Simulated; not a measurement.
# The substitutional impurity Sr_Si in Si3N4 (P6_3/m) at charge +1

Aim: the structure, spin and electronic states of Sr_Si in Si3N4 (P6_3/m) with charge +1. The model is a cell of 126 host atoms with 1 Si taken out and 1 Sr put in.

Main program and level: unnamed code; plane-wave PAW DFT, PBEsol; relaxation and single points of a defect supercell at fixed charge in a uniform background.

**1. The structure**

The cell holds 126 atoms: 53 Si, 72 N and 1 Sr. Cell: a = 13.206 Å, b = 13.206 Å, c = 8.731 Å, α = 90.0°, β = 90.0°, γ = 120.0°. It derives from Si3N4 (space group P6_3/m). Nearest the centre at fractional (0.353, 0.473, 0.583): Sr44 at 0.00 Å, N62 at 1.73 Å, N113 at 1.74 Å, N71 at 1.74 Å, N67 at 1.74 Å, Si86 at 2.91 Å, Si2 at 2.91 Å, Si56 at 3.00 Å. The cell carries charge +1.

Known beforehand: the electronic dielectric constant, (4.29, 4.29, 4.37), and the static one, (8.29, 8.29, 8.25), from a response run on this crystal (DFPT, PBEsol) at that run's own cell.

The cell's shortest repeat is 8.7 Å.

The total moment is held at 3 μB.

**2. Relaxing the atoms, PBEsol**

Random displacements of about 0.05 Å break the site symmetry at the start, so that the relaxation can reach a distorted minimum if there is one. Forces are taken at one point at (¼, ¼, ¼). The cell holds 1 electron fewer than the neutral one, with a uniform background that keeps it neutral on the whole. The moment is locked at 3 μB to get this spin state; other moments, where tried, are runs of their own.

Contents of qp1_M3.relax/input.yaml:

```yaml
crystal:
  lattice:
    - [11.43668588, 6.60297367, 0.0]
    - [-11.43668588, 6.60297367, 0.0]
    - [0.0, 0.0, 8.73076733]
  atoms:
    - { symbol: Si, position: [0.01950046, 0.80655545, 0.25] }
    - { symbol: Si, position: [0.3528338, 0.47322211, 0.25] }
    - { symbol: Si, position: [0.68616713, 0.13988878, 0.25] }
    - { symbol: Si, position: [0.21294502, 0.01950046, 0.08333333] }
    - { symbol: Si, position: [0.54627835, 0.68616713, 0.08333333] }
    - { symbol: Si, position: [0.87961168, 0.3528338, 0.08333333] }
    - { symbol: Si, position: [0.13988878, 0.45372165, 0.08333333] }
    - { symbol: Si, position: [0.47322211, 0.12038832, 0.08333333] }
    - { symbol: Si, position: [0.80655545, 0.78705498, 0.08333333] }
    - { symbol: Si, position: [0.19344455, 0.21294502, 0.25] }
    - { symbol: Si, position: [0.52677789, 0.87961168, 0.25] }
    - { symbol: Si, position: [0.86011122, 0.54627835, 0.25] }
    - { symbol: Si, position: [0.12038832, 0.6471662, 0.25] }
    - { symbol: Si, position: [0.45372165, 0.31383287, 0.25] }
    - { symbol: Si, position: [0.78705498, 0.98049954, 0.25] }
    - { symbol: Si, position: [0.31383287, 0.86011122, 0.08333333] }
    - { symbol: Si, position: [0.6471662, 0.52677789, 0.08333333] }
    - { symbol: Si, position: [0.98049954, 0.19344455, 0.08333333] }
    - { symbol: "N", position: [0.0, 0.66666667, 0.25] }
    - { symbol: "N", position: [0.33333333, 0.33333333, 0.25] }
    - { symbol: "N", position: [0.66666667, 0.0, 0.25] }
    - { symbol: "N", position: [0.0, 0.33333333, 0.08333333] }
    - { symbol: "N", position: [0.33333333, 0.0, 0.08333333] }
    - { symbol: "N", position: [0.66666667, 0.66666667, 0.08333333] }
    - { symbol: "N", position: [0.21345843, 0.45653274, 0.25] }
    - { symbol: "N", position: [0.54679176, 0.12319941, 0.25] }
    - { symbol: "N", position: [0.8801251, 0.78986608, 0.25] }
    - { symbol: "N", position: [0.09025902, 0.8801251, 0.08333333] }
    - { symbol: "N", position: [0.42359235, 0.54679176, 0.08333333] }
    - { symbol: "N", position: [0.75692569, 0.21345843, 0.08333333] }
    - { symbol: "N", position: [0.12319941, 0.57640765, 0.08333333] }
    - { symbol: "N", position: [0.45653274, 0.24307431, 0.08333333] }
    - { symbol: "N", position: [0.78986608, 0.90974098, 0.08333333] }
    - { symbol: "N", position: [0.21013392, 0.09025902, 0.25] }
    - { symbol: "N", position: [0.54346726, 0.75692569, 0.25] }
    - { symbol: "N", position: [0.87680059, 0.42359235, 0.25] }
    - { symbol: "N", position: [0.1198749, 0.21013392, 0.08333333] }
    - { symbol: "N", position: [0.45320824, 0.87680059, 0.08333333] }
    - { symbol: "N", position: [0.78654157, 0.54346726, 0.08333333] }
    - { symbol: "N", position: [0.24307431, 0.78654157, 0.25] }
    - { symbol: "N", position: [0.57640765, 0.45320824, 0.25] }
    - { symbol: "N", position: [0.90974098, 0.1198749, 0.25] }
    - { symbol: Si, position: [0.01950046, 0.80655545, 0.58333333] }
    - { symbol: Sr, position: [0.3528338, 0.47322211, 0.58333333] }
    - { symbol: Si, position: [0.68616713, 0.13988878, 0.58333333] }
    - { symbol: Si, position: [0.21294502, 0.01950046, 0.41666667] }
    - { symbol: Si, position: [0.54627835, 0.68616713, 0.41666667] }
    - { symbol: Si, position: [0.87961168, 0.3528338, 0.41666667] }
    - { symbol: Si, position: [0.13988878, 0.45372165, 0.41666667] }
    - { symbol: Si, position: [0.47322211, 0.12038832, 0.41666667] }
    - { symbol: Si, position: [0.80655545, 0.78705498, 0.41666667] }
    - { symbol: Si, position: [0.19344455, 0.21294502, 0.58333333] }
    - { symbol: Si, position: [0.52677789, 0.87961168, 0.58333333] }
    - { symbol: Si, position: [0.86011122, 0.54627835, 0.58333333] }
    - { symbol: Si, position: [0.12038832, 0.6471662, 0.58333333] }
    - { symbol: Si, position: [0.45372165, 0.31383287, 0.58333333] }
    - { symbol: Si, position: [0.78705498, 0.98049954, 0.58333333] }
    - { symbol: Si, position: [0.31383287, 0.86011122, 0.41666667] }
    - { symbol: Si, position: [0.6471662, 0.52677789, 0.41666667] }
    - { symbol: Si, position: [0.98049954, 0.19344455, 0.41666667] }
    - { symbol: "N", position: [0.0, 0.66666667, 0.58333333] }
    - { symbol: "N", position: [0.33333333, 0.33333333, 0.58333333] }
    - { symbol: "N", position: [0.66666667, 0.0, 0.58333333] }
    - { symbol: "N", position: [0.0, 0.33333333, 0.41666667] }
    - { symbol: "N", position: [0.33333333, 0.0, 0.41666667] }
    - { symbol: "N", position: [0.66666667, 0.66666667, 0.41666667] }
    - { symbol: "N", position: [0.21345843, 0.45653274, 0.58333333] }
    - { symbol: "N", position: [0.54679176, 0.12319941, 0.58333333] }
    - { symbol: "N", position: [0.8801251, 0.78986608, 0.58333333] }
    - { symbol: "N", position: [0.09025902, 0.8801251, 0.41666667] }
    - { symbol: "N", position: [0.42359235, 0.54679176, 0.41666667] }
    - { symbol: "N", position: [0.75692569, 0.21345843, 0.41666667] }
    - { symbol: "N", position: [0.12319941, 0.57640765, 0.41666667] }
    - { symbol: "N", position: [0.45653274, 0.24307431, 0.41666667] }
    - { symbol: "N", position: [0.78986608, 0.90974098, 0.41666667] }
    - { symbol: "N", position: [0.21013392, 0.09025902, 0.58333333] }
    - { symbol: "N", position: [0.54346726, 0.75692569, 0.58333333] }
    - { symbol: "N", position: [0.87680059, 0.42359235, 0.58333333] }
    - { symbol: "N", position: [0.1198749, 0.21013392, 0.41666667] }
    - { symbol: "N", position: [0.45320824, 0.87680059, 0.41666667] }
    - { symbol: "N", position: [0.78654157, 0.54346726, 0.41666667] }
    - { symbol: "N", position: [0.24307431, 0.78654157, 0.58333333] }
    - { symbol: "N", position: [0.57640765, 0.45320824, 0.58333333] }
    - { symbol: "N", position: [0.90974098, 0.1198749, 0.58333333] }
    - { symbol: Si, position: [0.01950046, 0.80655545, 0.91666667] }
    - { symbol: Si, position: [0.3528338, 0.47322211, 0.91666667] }
    - { symbol: Si, position: [0.68616713, 0.13988878, 0.91666667] }
    - { symbol: Si, position: [0.21294502, 0.01950046, 0.75] }
    - { symbol: Si, position: [0.54627835, 0.68616713, 0.75] }
    - { symbol: Si, position: [0.87961168, 0.3528338, 0.75] }
    - { symbol: Si, position: [0.13988878, 0.45372165, 0.75] }
    - { symbol: Si, position: [0.47322211, 0.12038832, 0.75] }
    - { symbol: Si, position: [0.80655545, 0.78705498, 0.75] }
    - { symbol: Si, position: [0.19344455, 0.21294502, 0.91666667] }
    - { symbol: Si, position: [0.52677789, 0.87961168, 0.91666667] }
    - { symbol: Si, position: [0.86011122, 0.54627835, 0.91666667] }
    - { symbol: Si, position: [0.12038832, 0.6471662, 0.91666667] }
    - { symbol: Si, position: [0.45372165, 0.31383287, 0.91666667] }
    - { symbol: Si, position: [0.78705498, 0.98049954, 0.91666667] }
    - { symbol: Si, position: [0.31383287, 0.86011122, 0.75] }
    - { symbol: Si, position: [0.6471662, 0.52677789, 0.75] }
    - { symbol: Si, position: [0.98049954, 0.19344455, 0.75] }
    - { symbol: "N", position: [0.0, 0.66666667, 0.91666667] }
    - { symbol: "N", position: [0.33333333, 0.33333333, 0.91666667] }
    - { symbol: "N", position: [0.66666667, 0.0, 0.91666667] }
    - { symbol: "N", position: [0.0, 0.33333333, 0.75] }
    - { symbol: "N", position: [0.33333333, 0.0, 0.75] }
    - { symbol: "N", position: [0.66666667, 0.66666667, 0.75] }
    - { symbol: "N", position: [0.21345843, 0.45653274, 0.91666667] }
    - { symbol: "N", position: [0.54679176, 0.12319941, 0.91666667] }
    - { symbol: "N", position: [0.8801251, 0.78986608, 0.91666667] }
    - { symbol: "N", position: [0.09025902, 0.8801251, 0.75] }
    - { symbol: "N", position: [0.42359235, 0.54679176, 0.75] }
    - { symbol: "N", position: [0.75692569, 0.21345843, 0.75] }
    - { symbol: "N", position: [0.12319941, 0.57640765, 0.75] }
    - { symbol: "N", position: [0.45653274, 0.24307431, 0.75] }
    - { symbol: "N", position: [0.78986608, 0.90974098, 0.75] }
    - { symbol: "N", position: [0.21013392, 0.09025902, 0.91666667] }
    - { symbol: "N", position: [0.54346726, 0.75692569, 0.91666667] }
    - { symbol: "N", position: [0.87680059, 0.42359235, 0.91666667] }
    - { symbol: "N", position: [0.1198749, 0.21013392, 0.75] }
    - { symbol: "N", position: [0.45320824, 0.87680059, 0.75] }
    - { symbol: "N", position: [0.78654157, 0.54346726, 0.75] }
    - { symbol: "N", position: [0.24307431, 0.78654157, 0.91666667] }
    - { symbol: "N", position: [0.57640765, 0.45320824, 0.91666667] }
    - { symbol: "N", position: [0.90974098, 0.1198749, 0.91666667] }
  host:
    repeats: [1, 1, 3]
    atoms:
      - { symbol: Si, position: [0.01950046, 0.80655545, 0.75] }
      - { symbol: Si, position: [0.3528338, 0.47322211, 0.75] }
      # ... 40 more atoms of the perfect host
total_charge: 1
basis:
  ecutwfc: 420
  xc_grid: 2
hamiltonian:
  xc: pbesol
  pseudopotentials: { kind: paw, paw: { folder: soft_1 }, xc_functional: pbe }
kpoints:
  mp_grid: { grid: [1, 1, 1], shift: [0.25, 0.25, 0.25] }
magnetization:
  spin_polarized: true
  initial_magnetization: 3
  spin_locking: { lock_magnetization: hard }
scf:
  occupations: { method: fixed }
  max_iter: 100
output:
  forces: true
  charged_corrections:
    epsilon: [4.29, 4.29, 4.37]
    static_epsilon: [8.29, 8.29, 8.25]
    defect_position: [0.352834, 0.473222, 0.583333]
relax:
  f_tol: 0.02
  max_steps: 80
  random_displacement: { amplitude: 0.05, seed: 3152 }
checkpoint:
  write: "../qp1_M3.relax.run"
  compress: false
  write_wavefunctions: true
  write_every: 100000
```

On the command line:

```bash
$ dft run input.yaml --threads 4 --pin off --max-ram 15073MiB --backend cpu --events-out ev --progress --plain --runs-dir out
```

Numbers of over 12 decimals in the logs are rounded to 6 here.

The program printed:

```text
[... repeated set-up lines and file paths are left out, and long positions are rounded to six places ...]
Engine: dft, aarch64-unknown-linux-gnu
Pseudopotentials: kind: paw
Pseudopotential: Si, paw, valence charge 4, recommended cutoff 420 eV (normal), soft_1/Si.paw
Pseudopotential: N, paw, valence charge 5, recommended cutoff 420 eV (normal), soft_1/N.paw
Pseudopotential: Sr, paw, valence charge 10, recommended cutoff 420 eV (normal), soft_1/Sr.paw
Functional definition: PBEsol
  exchange = pbesol_x
  correlation = pbesol_c
Crystal: 126 atoms, lattice volume = 1318.628 Å³
Basis set: ecut = 420 eV, 25805 PW (Γ), exchange–correlation on 180×180×120 points (8 copies of the dense FFT grid, shifted against one another)
Bands: 418, of which v1, the nominal top of the filled ones, is band 291 counted from 1 (290 counted from 0)
Symmetry: 1 space group operations
k-points: 1
Non-local potential: Si, projectors of the file, l = 0: 2, l = 1: 2, l = 2: 1
Non-local potential: N, projectors of the file, l = 0: 2, l = 1: 2, l = 2: 1
Non-local potential: Sr, projectors of the file, l = 0: 3, l = 1: 2, l = 2: 2
PAW form: soft (Blöchl's): semilocal exchange-correlation on the pseudo side does not see the compensation charge
PAW frozen core: Si, regenerated for the run's functional, and the local potential with it (the file was generated under x = pbe(κ = 0.804, μ = 0.219515), c = pbe(β = 0.066725))
PAW frozen core: N, regenerated for the run's functional, and the local potential with it (the file was generated under x = pbe(κ = 0.804, μ = 0.219515), c = pbe(β = 0.066725))
PAW frozen core: Sr, regenerated for the run's functional, and the local potential with it (the file was generated under x = pbe(κ = 0.804, μ = 0.219515), c = pbe(β = 0.066725))
PAW one-centre angular grid: Si, 110 points (default); XC on 64 Gauss nodes
PAW one-centre angular grid: N, 110 points (default); XC on 64 Gauss nodes
PAW one-centre angular grid: Sr, 110 points (default); XC on 64 Gauss nodes
Initial density: superposition of atomic densities (chi_scale 0.1, normalization cell, long waves kept (reshape's long-wave potential 0.39 eV rms))
Starting moments: Σ|m| = 3 μB on 126 of 126 sites
Initial wavefunctions: pseudopotential atomic-orbital guess
Functional: x = pbesol(κ = 0.804, μ = 0.123457), c = pbesol(β = 0.046)
SCF iter   1: F=—  HF=-63934.335677 eV  |F-HF|=—  |Δ(HF+E_count)|=         —  Δρ=7.64e-2 (↑7.64e-2 ↓7.53e-2)  dr2=3.75e2  dr2_m=3.78e-1  M=3.000 μB ∫|m|=3.027 μB  β_m=0.30  ethr=3.10e-3  ⟨swp⟩=7.0  Hψ=4044  notcnv=0  defer=246
preconditioner: auto → Resta (q_TF=auto, 2.380 Å⁻¹)  ε∞=3.6  [insulator: Δε(μ)=0.028 eV  Ē_g=15.371 eV  n_scr=282 (ndim 8)  ℏωp=24.6 eV  f_vac=0.009  ε∞_Penn≈3.6]
spin=Collinear: Resta preconditioning applied to the charge; magnetization (m = ρ↑ − ρ↓) channel mixes plain (no charge-response kernel on spin).
SCF iter   2: F=—  HF=-63847.680566 eV  |F-HF|=—  |Δ(HF+E_count)|=    8.67e1  Δρ=3.98e-2 (↑3.98e-2 ↓3.90e-2)  dr2=1.08e2  dr2_m=1.59e-1  M=3.000 μB ∫|m|=3.162 μB  β_m=0.45  ethr=3.10e-3  ⟨swp⟩=4.0  Hψ=1460  notcnv=0  defer=249
SCF iter   3: F=—  HF=-63824.718492 eV  |F-HF|=—  |Δ(HF+E_count)|=    2.30e1  Δρ=2.38e-2 (↑1.51e-2 ↓2.38e-2)  dr2=2.14e1  dr2_m=8.45e-1  M=3.000 μB ∫|m|=3.331 μB  β_m=0.48  ethr=3.10e-3  ⟨swp⟩=6.0  Hψ=1777  notcnv=0  defer=246
SCF iter   4: F=—  HF=-63821.198609 eV  |F-HF|=—  |Δ(HF+E_count)|=    3.52e0  Δρ=1.21e-2 (↑9.90e-3 ↓1.21e-2)  dr2=3.96e0  dr2_m=3.60e-1  M=3.000 μB ∫|m|=3.254 μB  β_m=0.70  ethr=3.10e-3  ⟨swp⟩=3.0  Hψ=872  notcnv=0  defer=249
SCF iter   5: F=—  HF=-63821.034932 eV  |F-HF|=—  |Δ(HF+E_count)|=   1.64e-1  Δρ=7.96e-3 (↑2.51e-3 ↓7.96e-3)  dr2=3.58e0  dr2_m=1.62e-1  M=3.000 μB ∫|m|=3.099 μB  β_m=0.66  ethr=6.81e-4  ⟨swp⟩=6.0  Hψ=1473  notcnv=0  defer=249
[...]
Stability checked in part: among states of this total moment the steps that led to this state did not find it unstable. No probe was made; neither looks for a lower state of another moment (fixed_total_moment; see scf.lower_state_search)
Magnetization: 3.0000 μB (292.0000 up, 289.0000 down)
Absolute magnetization: 3.1888 μB (∫|ρ↑−ρ↓|, with the PAW one-centre terms)
Spin contamination: 0.0065 ħ² per cell (⟨S²⟩ above its minimum at these occupations)
Per-site moments (μB) at R_I (Å): [(0.000476242, 0.710354), (0.000528552, 0.685104), (0.000263354, 0.708326), [... 123 left out ...]
Free energy (F): -63834.899536 eV
Harris-Foulkes:  -63834.899536 eV  (|F-HF|=5.01e-9)
Internal energy: -63834.899536 eV  (E = F + TS)
E sigma→0 (E₀):  -63834.899536 eV
Fermi energy:    8.007729 (↑ 7.999270, ↓ 8.007729) eV
--- Per-component energies (eV) ---
  E_band       = 453.922352
  E_kinetic    = 12153.819918
  E_local      = -18765.772722  (includes V_loc(G=0)·N_el)
  E_nonlocal   = 3894.374440
  E_hartree    = 6524.444637
  E_xc         = -7490.267520
  E_vxc        = -8236.854230  (∫ρ·V_xc dr)
  E_paw        = -37938.542730  (= ΣΔE_a)
  E_vpaw       = -1640.599776  (= ΣTr[D̂ρ^β])
  E_aug_tail   = 0.064762  (compensation charges beyond the density's cutoff)
  E_ewald      = -22216.850500
  E_core_change = 3.830180  (= ΣΔE_core)
  E_smearing   = -0.000000  (= −TS)
  E_closure    = -0.000000  (closes the sum)
  E_deformation_potential = 16.496674  (in the stress; not in F)
  Σ components = -63834.899536   (vs F -63834.899536, Δ=0.00e0)
--- Forces (eV/Å), atoms counted from 1 ---
  atom   1  Si    -0.00044898     0.00189097     0.00019379
  atom   2  Si     0.00201196    -0.00290790    -0.00151382
  [... 41 atoms left out ...]
  atom  44  Sr    -0.01580824    -0.00301169    -0.00255632
  [... 2 atoms left out ...]
  atom  47  Si     0.00387044     0.00518875     0.00264844
  [... 4 atoms left out ...]
  atom  52  Si     0.00849703     0.00523249     0.00122471
  [... 3 atoms left out ...]
  atom  56  Si     0.00287817    -0.00727323     0.00178867
  [... 5 atoms left out ...]
  atom  62  N     -0.00818930    -0.00139997    -0.00054653
  [... 4 atoms left out ...]
  atom  67  N      0.00120408    -0.00042228     0.00130121
  [... 3 atoms left out ...]
  atom  71  N     -0.00738419    -0.00441525    -0.00102114
  [... 14 atoms left out ...]
  atom  86  Si    -0.00148885     0.00383635    -0.00326165
  [... 26 atoms left out ...]
  atom 113  N      0.00234388    -0.00929874    -0.00440161
  [... 13 atoms left out ...]
  max |Σ_I F_I| component: 6.53e-5 eV/Å
--- Charged-cell corrections in eV (Makov–Payne, q = +1.000 e, ε = [8.290, 8.290, 8.250]) ---
  F (periodic)     = -63834.899536  (uncorrected; the corrections below are reported, never added to it)
  E_corr1          = +0.218289  (monopole, q²α_M/2ε̄L, of the cell on which ε is isotropic)
  F Makov-Payne    = -63834.681246  (F + E_corr1; no measured alignment; for a localised charge, not one spread in a band: unchecked)
  no potential alignment in this run, which stands beside a crystal: run the host's input off dft write-host-input, and read the two finished runs by dft place-levels (neither reads a slab, a wire or a sheet, whose cell leaves a vacuum)
--- Band table (eV) ---
  k-point 0 ↑: bands = ["-23.8348", "-9.8208", "-9.6759", "-9.5652", [... 410 left out ...] "17.2556", "17.2881", "17.3065", "17.3418"]
  k-point 0 ↓: bands = ["-23.7631", "-9.7837", "-9.6454", "-9.5263", [... 410 left out ...] "17.2717", "17.3038", "17.3230", "17.3564"]
--- Relaxed structure (10 steps of the walk, 10 accepted, 0 SCFs on fresh bases) ---
  F+E_penalty+E_count = -63834.89953595 eV   max|allowed force component| = 1.581e-2 eV/Å
  atoms:
    - { symbol: Si, position: [0.018253, 0.805443, 0.247885] }
    - { symbol: Si, position: [0.352400, 0.479900, 0.244472] }
    [... 41 atoms left out ...]
    - { symbol: Sr, position: [0.363024, 0.453948, 0.580500] }
    [... 2 atoms left out ...]
    - { symbol: Si, position: [0.556817, 0.698519, 0.412651] }
    [... 4 atoms left out ...]
    - { symbol: Si, position: [0.177661, 0.191119, 0.583968] }
    [... 3 atoms left out ...]
    - { symbol: Si, position: [0.466243, 0.302574, 0.583967] }
    [... 5 atoms left out ...]
    - { symbol: N, position: [0.324353, 0.270102, 0.584652] }
    [... 4 atoms left out ...]
    - { symbol: N, position: [0.188842, 0.450858, 0.583220] }
    [... 3 atoms left out ...]
    - { symbol: N, position: [0.434155, 0.572540, 0.380812] }
    [... 14 atoms left out ...]
    - { symbol: Si, position: [0.352692, 0.479529, 0.920187] }
    [... 26 atoms left out ...]
    - { symbol: N, position: [0.435437, 0.569294, 0.782930] }
    [... 13 atoms left out ...]
[key lines of the parts left out:]
SCF converged after 9 iterations
```

Elapsed: 15 min, on 4 threads of Arm Neoverse V1, shared host; peak memory 5.6 GiB; 57 min of CPU time.

Relaxation path:

```tsv
step	energy less that of the first step (eV)	largest force component (eV/Å)
1	0.0000	12.9445
2	-9.0038	7.1487
3	-13.1123	1.8319
4	-13.7913	0.7371
5	-13.9812	0.5430
6	-14.0176	0.4805
7	-14.0299	0.2289
8	-14.0395	0.2122
9	-14.0482	0.0400
10	-14.0484	0.0158
```

The atoms that moved most (Å, from the sites as typed, ahead of the random displacement, the mean shift of all atoms taken out):

```tsv
atom	dx	dy	dz	length
N62	0.621	-0.481	0.009	0.786
N71	-0.173	0.235	-0.315	0.430
N113	-0.121	0.222	0.285	0.382
Sr44	0.338	-0.064	-0.027	0.345
N76	0.021	-0.311	0.001	0.312
N67	-0.216	-0.204	-0.003	0.297
Si56	0.273	0.004	0.003	0.273
Si52	0.070	-0.253	0.003	0.262
```

The largest force component ends at 0.0158 eV/Å, within the tolerance of 0.02 eV/Å. The energy fell by 14.05 eV, counted from the randomly displaced start.

Neighbours of Sr44 at the end:

```tsv
atom	distance (Å)
N113	2.214
N71	2.214
N62	2.217
N67	2.280
N83	2.736
Si56	2.929
Si2	2.965
Si86	2.996
```

(Continued in part 2 of 2.)

[Logs are printed without paths, hosts, clocks, repeated set-up lines and the standing remarks that a program may print on its own settings, such as how far it seeks lower states.]

[Hosts, paths, dates, database ids (printed as entryN), source tags and the programs' standing remarks are cut or masked in the printed files.]

[A defect's name tells the site on which it was built; relaxed atoms can leave that site.]

[For some hosts the program warned that the k-mesh of the response run may be too coarse for force constants and the static dielectric constant; such warnings are not shown here.]
